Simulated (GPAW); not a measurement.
An input for GPAW 26.7.0 (TePb (Fm-3m)):

```python
import json
import numpy as np
from gpaw.mpi import world
from gpaw.response.g0w0 import G0W0

gw = G0W0('full.gpw',
    filename='gw',
    kpts=[0, 7],
    bands=(8, 12),
    ecut=90,
    nbands=130,
    integrate_gamma='WS',
    ppa=True,
    xc='rALDA',
    fxc_mode='GWG')
gw.calculate()
res = {mode: {k: v for k, v in r.items() if k != 'sigma_eskwn'}
       for mode, r in gw.all_results.items()}

if world.rank == 0:
    with open('result.json', 'w') as f:
        json.dump(res, f, default=lambda x: x.tolist())
```

```sh
mpirun -n 4 gpaw python run.py
```

The stored states that it reads are on a 4×4×4 mesh. Symmetry: Fm-3m, No. 225, cubic system. Conventional cell: a = 6.462 Å, b = 6.462 Å, c = 6.462 Å, α = 90.00°, β = 90.00°, γ = 90.00°. Te has 6 Pb at 3.23 Å nearest. Nearest to Pb lie 6 Te at 3.23 Å. Farther neighbours and most contacts between anions are not listed.

Question: Estimate wall time and host memory on 4 MPI ranks of Intel Xeon 6975P-C (Granite Rapids), shared host.

It took 97 s; on shared hardware allow 49 s to 3.2 min. Peak host memory was 3.1 GiB.

The screening grows as filled bands × empty bands × pairs of k points, times the square of the screening basis for the matrix.

[Paths, hosts, dates, memory and timing lines, banners, echoed tables and standing remarks are left out of the program output.]

[Logs are printed without paths, hosts, clocks, repeated set-up lines and the standing remarks that a program may print on its own settings, such as how far it seeks lower states.]

[Runs of the session that timed out or met a known fault of the program may be left out.]

[Hosts, paths, dates, database ids (printed as entryN), source tags and the programs' standing remarks are cut or masked in the printed files.]
